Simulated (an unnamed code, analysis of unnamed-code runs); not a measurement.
**Ba2ZnF6 (I4/mmm), nudged elastic band: V_F hop (2.8 Å) (q = 0)**

Aim: the barrier of one jump in Ba2ZnF6 (I4/mmm) at charge 0: V_F hop (2.8 Å). The model is a cell of 36 host atoms with 1 F taken out; F is the atom that moves.

Calculated with the unnamed code; plane-wave PAW DFT, LDA; nudged elastic band between two relaxed defect structures.

**1. The structure**

The cell holds 35 atoms: 8 Ba, 4 Zn and 23 F. Cell: a = 8.074 Å, b = 8.074 Å, c = 8.266 Å, α = 104.1°, β = 104.1°, γ = 90.0°. It derives from Ba2ZnF6 (space group I4/mmm). Nearest the centre at fractional (0.657, 0.532, 0.629): F25 at 1.42 Å, Ba1 at 2.32 Å, Ba19 at 2.32 Å, F34 at 2.47 Å, F17 at 2.47 Å, Ba29 at 2.75 Å, Zn30 at 3.05 Å, F32 at 3.05 Å.

The cell's shortest repeat is 8.1 Å.

**2. Relaxation of the start point, charge 0**

A barrier is counted from a minimum, so both ends are relaxed first. Small random displacements break the symmetry of the ideal sites, so that the defect can distort if it gains by it. The cell holds an odd number of electrons, so the run is spin-polarised with the moment held at 1 μB.

The input, q0_M1.start/input.yaml:

```yaml
crystal:
  lattice:
    - [0.0, -8.07388578, 0.0]
    - [8.07388578, 0.0, 0.0]
    - [-2.01847145, 2.01847145, 7.75712518]
  atoms:
    - { symbol: Ba, position: [0.42505015, 0.42505015, 0.7002006] }
    - { symbol: Ba, position: [0.07494985, 0.07494985, 0.2997994] }
    - { symbol: Zn, position: [0.25, 0.25, 0.0] }
    - { symbol: F, position: [0.31169821, 0.31169821, 0.24679284] }
    - { symbol: F, position: [0.18830179, 0.18830179, 0.75320716] }
    - { symbol: F, position: [0.25, 0.0, 0.0] }
    - { symbol: F, position: [0.125, 0.375, 0.5] }
    - { symbol: F, position: [0.375, 0.125, 0.5] }
    - { symbol: F, position: [0.0, 0.25, 0.0] }
    - { symbol: Ba, position: [0.42505015, 0.92505015, 0.7002006] }
    - { symbol: Ba, position: [0.07494985, 0.57494985, 0.2997994] }
    - { symbol: Zn, position: [0.25, 0.75, 0.0] }
    - { symbol: F, position: [0.31169821, 0.81169821, 0.24679284] }
    - { symbol: F, position: [0.18830179, 0.68830179, 0.75320716] }
    - { symbol: F, position: [0.25, 0.5, 0.0] }
    - { symbol: F, position: [0.125, 0.875, 0.5] }
    - { symbol: F, position: [0.375, 0.625, 0.5] }
    - { symbol: F, position: [0.0, 0.75, 0.0] }
    - { symbol: Ba, position: [0.92505015, 0.42505015, 0.7002006] }
    - { symbol: Ba, position: [0.57494985, 0.07494985, 0.2997994] }
    - { symbol: Zn, position: [0.75, 0.25, 0.0] }
    - { symbol: F, position: [0.81169821, 0.31169821, 0.24679284] }
    - { symbol: F, position: [0.68830179, 0.18830179, 0.75320716] }
    - { symbol: F, position: [0.75, 0.0, 0.0] }
    - { symbol: F, position: [0.625, 0.375, 0.5] }
    - { symbol: F, position: [0.875, 0.125, 0.5] }
    - { symbol: F, position: [0.5, 0.25, 0.0] }
    - { symbol: Ba, position: [0.92505015, 0.92505015, 0.7002006] }
    - { symbol: Ba, position: [0.57494985, 0.57494985, 0.2997994] }
    - { symbol: Zn, position: [0.75, 0.75, 0.0] }
    - { symbol: F, position: [0.81169821, 0.81169821, 0.24679284] }
    - { symbol: F, position: [0.75, 0.5, 0.0] }
    - { symbol: F, position: [0.625, 0.875, 0.5] }
    - { symbol: F, position: [0.875, 0.625, 0.5] }
    - { symbol: F, position: [0.5, 0.75, 0.0] }
basis:
  ecutwfc: 420
  xc_grid: 2
hamiltonian:
  xc: lda
kpoints:
  mp_grid: { grid: [1, 1, 1] }
magnetization:
  spin_polarized: true
  initial_magnetization: 1
  spin_locking: { lock_magnetization: hard }
scf:
  occupations: { method: fixed }
  max_iter: 60
output:
  forces: true
relax:
  f_tol: 0.02
  max_steps: 70
  random_displacement: { amplitude: 0.03, seed: 7252 }
```

On the command line:

```
> dft run input.yaml --threads 4 --pin off --max-ram 7536MiB --backend cpu --events-out ev --progress --plain --runs-dir out
```

Numbers of over 12 decimals in the logs are rounded to 6 here.

What it wrote:

```text
[... repeated set-up lines and file paths are left out, and long positions are rounded to six places ...]
The last accepted step is kept in <dir> (removed where the run ends without a failure and the disk answers)
Engine: dft, aarch64-unknown-linux-gnu
Pseudopotentials: kind: paw
Pseudopotential: Ba, paw, valence charge 10, recommended cutoff 420 eV (normal), Ba.paw
Pseudopotential: Zn, paw, valence charge 12, recommended cutoff 420 eV (normal), Zn.paw
Pseudopotential: F, paw, valence charge 7, recommended cutoff 420 eV (normal), F.paw
Functional definition: SPW92
  exchange = slater_x
  correlation = pw_c
Crystal: 35 atoms, lattice volume = 505.669 Å³
Basis set: ecut = 420 eV, 9911 PW (Γ), exchange–correlation on 108×108×120 points (8 copies of the dense FFT grid, shifted against one another)
Bands: 180, of which v1, the nominal top of the filled ones, is band 145 counted from 1 (144 counted from 0)
Symmetry: 1 space group operations
k-points: 1
Non-local potential: Ba, projectors of the file, l = 0: 3, l = 1: 2, l = 2: 2, l = 3: 2
Non-local potential: Zn, projectors of the file, l = 0: 2, l = 1: 2, l = 2: 3, l = 3: 1
Non-local potential: F, projectors of the file, l = 0: 2, l = 1: 2, l = 2: 1
PAW form: soft (Blöchl's): semilocal exchange-correlation on the pseudo side does not see the compensation charge
PAW frozen core: Ba, regenerated for the run's functional, and the local potential with it (the file was generated under x = pbe(κ = 0.804, μ = 0.219515), c = pbe(β = 0.066725))
PAW frozen core: Zn, regenerated for the run's functional, and the local potential with it (the file was generated under x = pbe(κ = 0.804, μ = 0.219515), c = pbe(β = 0.066725))
PAW frozen core: F, regenerated for the run's functional, and the local potential with it (the file was generated under x = pbe(κ = 0.804, μ = 0.219515), c = pbe(β = 0.066725))
PAW one-centre angular grid: Ba, 194 points (default); XC on 64 Gauss nodes
PAW one-centre angular grid: Zn, 590 points (default); XC on 64 Gauss nodes
PAW one-centre angular grid: F, 110 points (default); XC on 64 Gauss nodes
Initial density: superposition of atomic densities (chi_scale 0.1, normalization cell, long waves kept (reshape's long-wave potential 0.22 eV rms))
Starting moments: Σ|m| = 1 μB on 35 of 35 sites
Initial wavefunctions: pseudopotential atomic-orbital guess
Functional: x = slater, c = lda
SCF iter   1: F=—  HF=-77573.396473 eV  |F-HF|=—  |Δ(HF+E_count)|=         —  Δρ=9.18e-2 (↑9.18e-2 ↓9.13e-2)  dr2=1.46e2  dr2_m=5.93e-2  M=1.000 μB ∫|m|=1.037 μB  β_m=0.30  ethr=3.10e-3  ⟨swp⟩=6.0  Hψ=1388  notcnv=0  defer=62
preconditioner: auto → Resta (q_TF=auto, 2.485 Å⁻¹)  ε∞=4.9  [insulator: Δε(μ)=1.247 eV  Ē_g=13.832 eV  n_scr=124 (ndim 8)  ℏωp=27.3 eV  f_vac=0.000  ε∞_Penn≈4.9]
spin=Collinear: Resta preconditioning applied to the charge; magnetization (m = ρ↑ − ρ↓) channel mixes plain (no charge-response kernel on spin).
SCF iter   2: F=—  HF=-77539.859338 eV  |F-HF|=—  |Δ(HF+E_count)|=    3.35e1  Δρ=2.93e-2 (↑2.93e-2 ↓2.90e-2)  dr2=2.30e1  dr2_m=3.74e-2  M=1.000 μB ∫|m|=1.020 μB  β_m=0.37  ethr=3.10e-3  ⟨swp⟩=4.0  Hψ=719  notcnv=0  defer=60
SCF iter   3: F=—  HF=-77533.700757 eV  |F-HF|=—  |Δ(HF+E_count)|=    6.16e0  Δρ=1.32e-2 (↑1.27e-2 ↓1.32e-2)  dr2=5.79e0  dr2_m=1.30e-2  M=1.000 μB ∫|m|=1.012 μB  β_m=0.65  ethr=3.10e-3  ⟨swp⟩=3.0  Hψ=605  notcnv=0  defer=66
SCF iter   4: F=—  HF=-77531.058688 eV  |F-HF|=—  |Δ(HF+E_count)|=    2.64e0  Δρ=4.31e-3 (↑4.29e-3 ↓4.31e-3)  dr2=2.73e-1  dr2_m=1.05e-3  M=1.000 μB ∫|m|=1.020 μB  β_m=0.74  ethr=2.00e-3  ⟨swp⟩=3.0  Hψ=709  notcnv=0  defer=66
SCF iter   5: F=—  HF=-77531.022435 eV  |F-HF|=—  |Δ(HF+E_count)|=   3.63e-2  Δρ=3.04e-3 (↑3.04e-3 ↓2.98e-3)  dr2=1.30e-1  dr2_m=1.09e-4  M=1.000 μB ∫|m|=1.020 μB  β_m=0.69  ethr=9.45e-5  ⟨swp⟩=3.0  Hψ=581  notcnv=0  defer=67
SCF iter   6: F=—  HF=-77530.986994 eV  |F-HF|=—  |Δ(HF+E_count)|=   3.54e-2  Δρ=4.80e-4 (↑4.74e-4 ↓4.80e-4)  dr2=7.48e-3  dr2_m=1.17e-5  M=1.000 μB ∫|m|=1.021 μB  β_m=0.77  ethr=4.50e-5  ⟨swp⟩=3.0  Hψ=560  notcnv=0  defer=67
SCF iter   7: F=—  HF=-77530.986710 eV  |F-HF|=—  |Δ(HF+E_count)|=   2.84e-4  Δρ=2.93e-4 (↑2.89e-4 ↓2.93e-4)  dr2=1.27e-3  dr2_m=1.01e-6  M=1.000 μB ∫|m|=1.022 μB  β_m=0.71  ethr=2.59e-6  ⟨swp⟩=2.0  Hψ=616  notcnv=0  defer=67
SCF iter   8: F=—  HF=-77530.986344 eV  |F-HF|=—  |Δ(HF+E_count)|=   3.65e-4  Δρ=1.40e-4 (↑1.39e-4 ↓1.40e-4)  dr2=3.28e-4  dr2_m=2.96e-7  M=1.000 μB ∫|m|=1.022 μB  β_m=0.73  ethr=4.38e-7  ⟨swp⟩=3.0  Hψ=556  notcnv=0  defer=67
SCF iter   9: F=—  HF=-77530.986290 eV  |F-HF|=—  |Δ(HF+E_count)|=   5.42e-5  Δρ=4.58e-5 (↑4.58e-5 ↓4.49e-5)  dr2=4.98e-5  dr2_m=3.76e-8  M=1.000 μB ∫|m|=1.022 μB  β_m=0.78  ethr=1.13e-7  ⟨swp⟩=2.0  Hψ=485  notcnv=0  defer=67
SCF iter  10: F=—  HF=-77530.986284 eV  |F-HF|=—  |Δ(HF+E_count)|=   6.44e-6  Δρ=3.03e-5 (↑2.87e-5 ↓3.03e-5)  dr2=1.20e-5  dr2_m=1.97e-8  M=1.000 μB ∫|m|=1.022 μB  β_m=0.66  ethr=3.46e-9  ⟨swp⟩=4.5  Hψ=1194  notcnv=0
SCF iter  11: F=-77530.986280 eV  HF=-77530.986280 eV  |F-HF|=1.75e-7  |Δ(HF+E_count)|=   3.88e-6  Δρ=6.30e-6 (↑5.47e-6 ↓6.30e-6)  dr2=1.03e-6  dr2_m=1.26e-8  M=1.000 μB ∫|m|=1.022 μB  ethr=3.46e-9  ⟨swp⟩=4.0  Hψ=1104  notcnv=0
SCF 1 converged in 11 iterations: F = -77530.986280 eV  dr2 = 1.03e-6
  greatest PAW one-centre occupation: 0.995 electrons in one spin orbital (limit 2), on the Zn atom at site 11 (counted from 0), in its partial waves of l = 2
relax step   1: F+E_penalty+E_count = -77530.98627962 eV  Δ(F+E_penalty+E_count) = +0.000e0 eV  max|allowed force component| = 6.280e-1 eV/Å  Δτ_max = 0.0000 Å  (11 SCF iters, dr2 threshold 1.00e-5 eV, accepted)
[... the SCF cycles and remarks between the steps are left out from here to the last step ...]
relax step   2: F+E_penalty+E_count = -77530.86955269 eV  Δ(F+E_penalty+E_count) = +1.167e-1 eV  max|allowed force component| = 9.835e-1 eV/Å  Δτ_max = 0.1939 Å  (7 SCF iters, dr2 threshold 2.46e-5 eV, rejected (line search))
relax step   3: F+E_penalty+E_count = -77531.24482646 eV  Δ(F+E_penalty+E_count) = -2.585e-1 eV  max|allowed force component| = 3.357e-1 eV/Å  Δτ_max = 0.0969 Å  (10 SCF iters, accepted)
relax step   4: F+E_penalty+E_count = -77531.30567036 eV  Δ(F+E_penalty+E_count) = -6.084e-2 eV  max|allowed force component| = 5.521e-2 eV/Å  Δτ_max = 0.1000 Å  (7 SCF iters, dr2 threshold 7.04e-6 eV, accepted)
relax step   5: F+E_penalty+E_count = -77531.35543137 eV  Δ(F+E_penalty+E_count) = -4.976e-2 eV  max|allowed force component| = 2.711e-1 eV/Å  Δτ_max = 0.1500 Å  (9 SCF iters, accepted)
[...]
SCF iter   1: F=—  HF=-77531.509591 eV  |F-HF|=—  |Δ(HF+E_count)|=         —  Δρ=1.19e-3 (↑1.18e-3 ↓1.19e-3)  dr2=1.12e-2  dr2_m=1.02e-4  M=1.000 μB ∫|m|=1.036 μB  β_m=0.30  ethr=4.45e-5  ⟨swp⟩=3.0  Hψ=688  notcnv=0  defer=67
SCF iter   2: F=—  HF=-77531.506882 eV  |F-HF|=—  |Δ(HF+E_count)|=   2.71e-3  Δρ=7.75e-4 (↑7.67e-4 ↓7.75e-4)  dr2=4.83e-3  dr2_m=5.09e-5  M=1.000 μB ∫|m|=1.036 μB  β_m=0.58  ethr=3.87e-6  ⟨swp⟩=2.0  Hψ=390  notcnv=0  defer=67
SCF iter   3: F=—  HF=-77531.505017 eV  |F-HF|=—  |Δ(HF+E_count)|=   1.87e-3  Δρ=8.62e-5 (↑8.50e-5 ↓8.62e-5)  dr2=4.42e-5  dr2_m=7.47e-7  M=1.000 μB ∫|m|=1.036 μB  β_m=0.62  ethr=1.67e-6  ⟨swp⟩=2.0  Hψ=577  notcnv=0  defer=66
SCF iter   4: F=—  HF=-77531.505926 eV  |F-HF|=—  |Δ(HF+E_count)|=   9.09e-4  Δρ=3.71e-5 (↑3.69e-5 ↓3.71e-5)  dr2=9.65e-6  dr2_m=7.00e-8  M=1.000 μB ∫|m|=1.036 μB  β_m=0.66  ethr=1.53e-8  ⟨swp⟩=2.0  Hψ=572  notcnv=0  defer=59
SCF iter   5: F=—  HF=-77531.505925 eV  |F-HF|=—  |Δ(HF+E_count)|=   3.56e-7  Δρ=8.42e-6 (↑8.22e-6 ↓8.42e-6)  dr2=1.13e-6  dr2_m=1.22e-9  M=1.000 μB ∫|m|=1.036 μB  β_m=0.63  ethr=3.34e-9  ⟨swp⟩=2.0  Hψ=558  notcnv=0  defer=59
SCF iter   6: F=—  HF=-77531.505925 eV  |F-HF|=—  |Δ(HF+E_count)|=   3.19e-7  Δρ=3.47e-6 (↑3.44e-6 ↓3.47e-6)  dr2=2.49e-7  dr2_m=5.51e-10  M=1.000 μB ∫|m|=1.036 μB  β_m=0.66  ethr=3.91e-10  ⟨swp⟩=2.0  Hψ=568  notcnv=0  defer=59
SCF iter   7: F=-77531.505925 eV  HF=-77531.505925 eV  |F-HF|=1.26e-8  |Δ(HF+E_count)|=   3.07e-8  Δρ=1.75e-6 (↑1.73e-6 ↓1.75e-6)  dr2=4.05e-8  dr2_m=1.08e-10  M=1.000 μB ∫|m|=1.036 μB  ethr=3.46e-11  ⟨swp⟩=4.0  Hψ=993  notcnv=0
SCF 9 converged in 7 iterations: F = -77531.505925 eV  dr2 = 4.05e-8
relax step   9: F+E_penalty+E_count = -77531.50592492 eV  Δ(F+E_penalty+E_count) = -6.880e-4 eV  max|allowed force component| = 1.725e-2 eV/Å  Δτ_max = 0.0300 Å  (7 SCF iters, accepted)
SCF converged after 7 iterations
Stability checked in part: among states of this total moment the steps that led to this state did not find it unstable. No probe was made; neither looks for a lower state of another moment (fixed_total_moment; see scf.lower_state_search)
Magnetization: 1.0000 μB (145.0000 up, 144.0000 down)
Absolute magnetization: 1.0330 μB (∫|ρ↑−ρ↓|, with the PAW one-centre terms)
Spin contamination: 0.0009 ħ² per cell (⟨S²⟩ above its minimum at these occupations)
Per-site moments (μB) at R_I (Å): [(0.00723107, 1.042182), (0.000852852, 1.046012), (0.00221597, 0.783336), [... 32 left out ...]
Free energy (F): -77531.505925 eV
Harris-Foulkes:  -77531.505925 eV  (|F-HF|=1.26e-8)
Internal energy: -77531.505925 eV  (E = F + TS)
E sigma→0 (E₀):  -77531.505925 eV
Fermi energy:    9.119943 (↑ 9.119943, ↓ 5.860348) eV
--- Per-component energies (eV) ---
  E_band       = -489.943981
  E_kinetic    = 6621.498210
  E_local      = -22842.298690  (includes V_loc(G=0)·N_el)
  E_nonlocal   = 4724.572937
  E_hartree    = 9069.146843
  E_xc         = -3684.363356
  E_vxc        = -3640.995156  (∫ρ·V_xc dr)
  E_paw        = -51827.762326  (= ΣΔE_a)
  E_vpaw       = -3491.058616  (= ΣTr[D̂ρ^β])
  E_aug_tail   = 0.045024  (compensation charges beyond the density's cutoff)
  E_ewald      = -19603.438046
  E_core_change = 11.093480  (= ΣΔE_core)
  E_smearing   = -0.000000  (= −TS)
  E_closure    = 0.000000  (closes the sum)
  Σ components = -77531.505925   (vs F -77531.505925, Δ=0.00e0)
--- Forces (eV/Å), atoms counted from 1 ---
  atom   1  Ba    -0.00976059     0.01404512    -0.00288432
  atom   2  Ba     0.00718274    -0.00631132    -0.00294872
  atom   3  Zn    -0.00508848     0.00079713     0.00492627
  atom   4  F      0.00052817     0.00481577    -0.00982122
  atom   5  F      0.00287399    -0.00017454     0.00439537
  atom   6  F     -0.00451817    -0.01385298    -0.00671456
  atom   7  F      0.00093334     0.00248230     0.00162757
  atom   8  F     -0.00201992     0.00320033     0.00564438
  atom   9  F     -0.01072448     0.00468119    -0.00066526
  atom  10  Ba     0.00811657     0.00359810    -0.00302510
  atom  11  Ba    -0.00425766    -0.00166873     0.00180753
  atom  12  Zn     0.00323163     0.00115714     0.00204882
  atom  13  F     -0.00236863    -0.00017654    -0.00964925
  atom  14  F     -0.00006788    -0.00511141     0.00954565
  atom  15  F      0.01092946     0.01149134     0.00603323
  atom  16  F     -0.00110031     0.00168584     0.01082167
  atom  17  F      0.00142397    -0.00563813    -0.00179521
  atom  18  F      0.01094548    -0.00130487    -0.00672193
  atom  19  Ba    -0.01151418    -0.01196998    -0.01247967
  atom  20  Ba     0.01220511     0.00386661     0.00412691
  atom  21  Zn    -0.00225536     0.00001572    -0.00382979
  atom  22  F     -0.00181627    -0.00495647    -0.00828637
  atom  23  F      0.00754177    -0.00064036     0.01725188
  atom  24  F      0.00521603     0.01556208    -0.00283269
  atom  25  F      0.00763484    -0.00136222     0.00253410
  atom  26  F     -0.00258872    -0.00176394     0.00571850
  atom  27  F      0.00882142    -0.00672781    -0.00492084
  atom  28  Ba     0.00662858    -0.00408635    -0.00896287
  atom  29  Ba    -0.01343386     0.00124487     0.00370856
  atom  30  Zn    -0.00005294    -0.00004784    -0.00233064
  atom  31  F      0.00215964    -0.00233222    -0.01298141
  atom  32  F     -0.00474868    -0.01163060     0.00172326
  atom  33  F     -0.00209176    -0.00068914     0.00686872
  atom  34  F     -0.00211027     0.00477098     0.00868858
  atom  35  F     -0.01585741     0.00704152     0.00337185
  max |Σ_I F_I| component: 1.06e-5 eV/Å
--- Relaxed structure (9 steps of the walk, 8 accepted, 0 SCFs on fresh bases) ---
  F+E_penalty+E_count = -77531.50592492 eV   max|allowed force component| = 1.725e-2 eV/Å
  atoms:
    - { symbol: Ba, position: [0.421378, 0.418991, 0.698996] }
    - { symbol: Ba, position: [0.072214, 0.072270, 0.293961] }
    - { symbol: Zn, position: [0.252137, 0.251591, 0.003150] }
    - { symbol: F, position: [0.315905, 0.315156, 0.247930] }
    - { symbol: F, position: [0.188622, 0.188384, 0.755827] }
    - { symbol: F, position: [0.197505, 0.002319, 0.001723] }
    - { symbol: F, position: [0.123313, 0.371685, 0.496755] }
    - { symbol: F, position: [0.373951, 0.123786, 0.495556] }
    - { symbol: F, position: [0.002525, 0.303911, 0.002787] }
    - { symbol: Ba, position: [0.419613, 0.929781, 0.700551] }
    - { symbol: Ba, position: [0.074998, 0.576762, 0.303103] }
    - { symbol: Zn, position: [0.251380, 0.749485, -3.321564123317107e-5] }
    - { symbol: F, position: [0.314731, 0.808083, 0.246478] }
    - { symbol: F, position: [0.188008, 0.689660, 0.753640] }
    - { symbol: F, position: [0.304322, 0.497798, -0.003102] }
    - { symbol: F, position: [0.123369, 0.876502, 0.496622] }
    - { symbol: F, position: [0.380451, 0.626536, 0.508839] }
    - { symbol: F, position: [0.005831, 0.694803, 0.000371] }
    - { symbol: Ba, position: [0.931262, 0.421322, 0.701895] }
    - { symbol: Ba, position: [0.577460, 0.073846, 0.301741] }
    - { symbol: Zn, position: [0.749413, 0.250778, -0.000118] }
    - { symbol: F, position: [0.808438, 0.315004, 0.246295] }
    - { symbol: F, position: [0.690187, 0.187571, 0.753515] }
    - { symbol: F, position: [0.806021, 0.005031, -0.001055] }
    - { symbol: F, position: [0.629941, 0.381746, 0.508629] }
    - { symbol: F, position: [0.875254, 0.122953, 0.497439] }
    - { symbol: F, position: [0.498951, 0.194769, -0.000515] }
    - { symbol: Ba, position: [0.930440, 0.931245, 0.703451] }
    - { symbol: Ba, position: [0.576760, 0.576554, 0.300335] }
    - { symbol: Zn, position: [0.744108, 0.744174, -0.021658] }
    - { symbol: F, position: [0.804870, 0.804672, 0.230678] }
    - { symbol: F, position: [0.690954, 0.494096, -0.005629] }
    - { symbol: F, position: [0.627858, 0.872566, 0.509214] }
    - { symbol: F, position: [0.874331, 0.629814, 0.509168] }
    - { symbol: F, position: [0.494695, 0.808403, -0.002871] }
```

The job ended after 33 s (4 threads of Arm Neoverse V1, shared host; peak memory 0.8 GiB).

Step by step:

```
step  energy less that of the first step (eV)  largest force component (eV/Å)
   1                                   0.0000                          0.6280
   2                                   0.1167                          0.9835
   3                                  -0.2585                          0.3357
   4                                  -0.3194                          0.0552
   5                                  -0.3692                          0.2711
   6                                  -0.4821                          0.2266
   7                                  -0.5190                          0.0189
   8                                  -0.5190                          0.0191
   9                                  -0.5196                          0.0173
```

Relaxation step 2 was tried and not accepted.

The atoms that moved most (Å, from the sites as typed, ahead of the random displacement, the mean shift of all atoms taken out):

```
atom      dx      dy      dz  length
 F35   0.476   0.040  -0.019   0.479
 F32  -0.037   0.468  -0.041   0.472
 F24   0.042  -0.451  -0.005   0.453
 F18  -0.447  -0.043   0.006   0.449
 F27  -0.446   0.010  -0.001   0.446
 F15  -0.012  -0.442  -0.021   0.443
  F6   0.014   0.430   0.016   0.431
  F9   0.429  -0.012   0.025   0.430
```

Final coordinates:

```xyz
35
Lattice="0.0000 -8.0739 0.0000 8.0739 0.0000 0.0000 -2.0185 2.0185 7.7571" Properties=species:S:1:pos:R:3 pbc="T T T"
Ba    1.9720   -1.9913    5.4222
Ba   -0.0099    0.0103    2.2803
Zn    2.0250   -2.0294    0.0244
F     2.0441   -2.0501    1.9232
F    -0.0046    0.0027    5.8630
F     0.0152   -1.5912    0.0134
F     1.9983    0.0071    3.8534
F    -0.0008   -2.0190    3.8441
F     2.4481   -0.0148    0.0216
Ba    6.0929   -1.9739    5.4343
Ba    4.0449    0.0063    2.3512
Zn    6.0513   -2.0297   -0.0003
F     6.0269   -2.0436    1.9120
F     4.0470    0.0033    5.8461
F     4.0254   -2.4633   -0.0241
F     6.0744    0.0063    3.8524
F     4.0315   -2.0446    3.9471
F     5.6090   -0.0463    0.0029
Ba    1.9849   -6.1021    5.4447
Ba   -0.0128   -4.0533    2.3406
Zn    2.0250   -6.0509   -0.0009
F     2.0462   -6.0301    1.9105
F    -0.0065   -4.0515    5.8451
F     0.0427   -6.5099   -0.0082
F     2.0555   -4.0594    3.9455
F    -0.0114   -6.0626    3.8587
F     1.5736   -4.0295   -0.0040
Ba    6.0989   -6.0924    5.4568
Ba    4.0488   -4.0505    2.3297
Zn    6.0521   -6.0516   -0.1680
F     6.0312   -6.0328    1.7894
F     4.0006   -5.5900   -0.0437
F     6.0172   -4.0414    3.9500
F     4.0573   -6.0315    3.9497
F     6.5327   -3.9999   -0.0223
```

Neighbours of F25 at the end:

```
atom  distance (Å)
Ba19         2.535
 Ba1         2.543
Ba29         2.566
Ba20         2.618
 F23         2.804
 F34         2.810
 F17         2.822
 F22         2.833
  F4         2.851
 F26         2.880
```

Read from the output:

* free energy: -77531.5059 eV
* total moment: 1 μB
* integral of the absolute spin density: 1.033 μB
* spin contamination: 9.24e-4
* largest move from the ideal geometry of this structure, a common shift of the far atoms taken out: 0.5012 Å

The relaxation gained 0.520 eV and ended with a largest force component of 0.017 eV/Å.

[end of part 1 of 5]

[Logs are printed without paths, hosts, clocks, repeated set-up lines and the standing remarks that a program may print on its own settings, such as how far it seeks lower states.]

[Hosts, paths, dates, database ids (printed as entryN), source tags and the programs' standing remarks are cut or masked in the printed files.]
